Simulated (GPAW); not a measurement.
AlAs (F-43m), treated twice.

```xyz
2
Lattice="0.0000 2.8304 2.8304 2.8304 0.0000 2.8304 2.8304 2.8304 0.0000" Properties=species:S:1:pos:R:3 pbc="T T T"
Al    0.0000    0.0000    0.0000
As    1.4152    1.4152    1.4152
```

The cell and positions come from the Crystallography Open Database and are kept as given unless a step says otherwise.

The first (GPAW, G0W0 on PBE, PAW, 4×4×4 mesh, 143 bands, screening to 125 eV, Godby-Needs plasmon pole) moved the gap on the mesh from 1.43 eV to 2.03 eV.

What gap does the second give (GPAW, G0W0 on PBE, PAW, 4×4×4 mesh, 143 bands, screening to 125 eV, full frequency, Hilbert transform)?

2.08 eV, that is +0.05 eV from the first. These two treatments agree here; that need not hold for other pole counts or grids.

These stock PAW sets were not made for GW; the filled d or f shell of As lies in the frozen core, which bears on start and correction.

In the G0W0 run levels were corrected at 2 k points alone, so a gap called «on the mesh» is the least over those, and an edge elsewhere would be missed.

Measured cost of this study's runs, whether or not they are used above (GPAW, PBE, AlAs, 2 atoms, k-mesh 4×4×4, cutoff 450 eV), all on 4 MPI ranks of Arm Neoverse V2, shared host:

| run | bands | screening cutoff | frequencies | wall time |
| --- | --- | --- | --- | --- |
| states at fixed density | 153 | – | – | 4.5 s |
| G0W0 | 143 | 125 eV | plasmon pole | 19 s |
| G0W0 | 143 | 125 eV | full frequency | 44 s |

Each time is that of one step. Some steps read the files of earlier runs, which need not all be listed here.

[Paths, hosts, dates, memory and timing lines, banners, echoed tables and standing remarks are left out of the program output.]

[Logs are printed without paths, hosts, clocks, repeated set-up lines and the standing remarks that a program may print on its own settings, such as how far it seeks lower states.]

[Runs of the session that timed out or met a known fault of the program may be left out.]

[Hosts, paths, dates, database ids (printed as entryN), source tags and the programs' standing remarks are cut or masked in the printed files.]
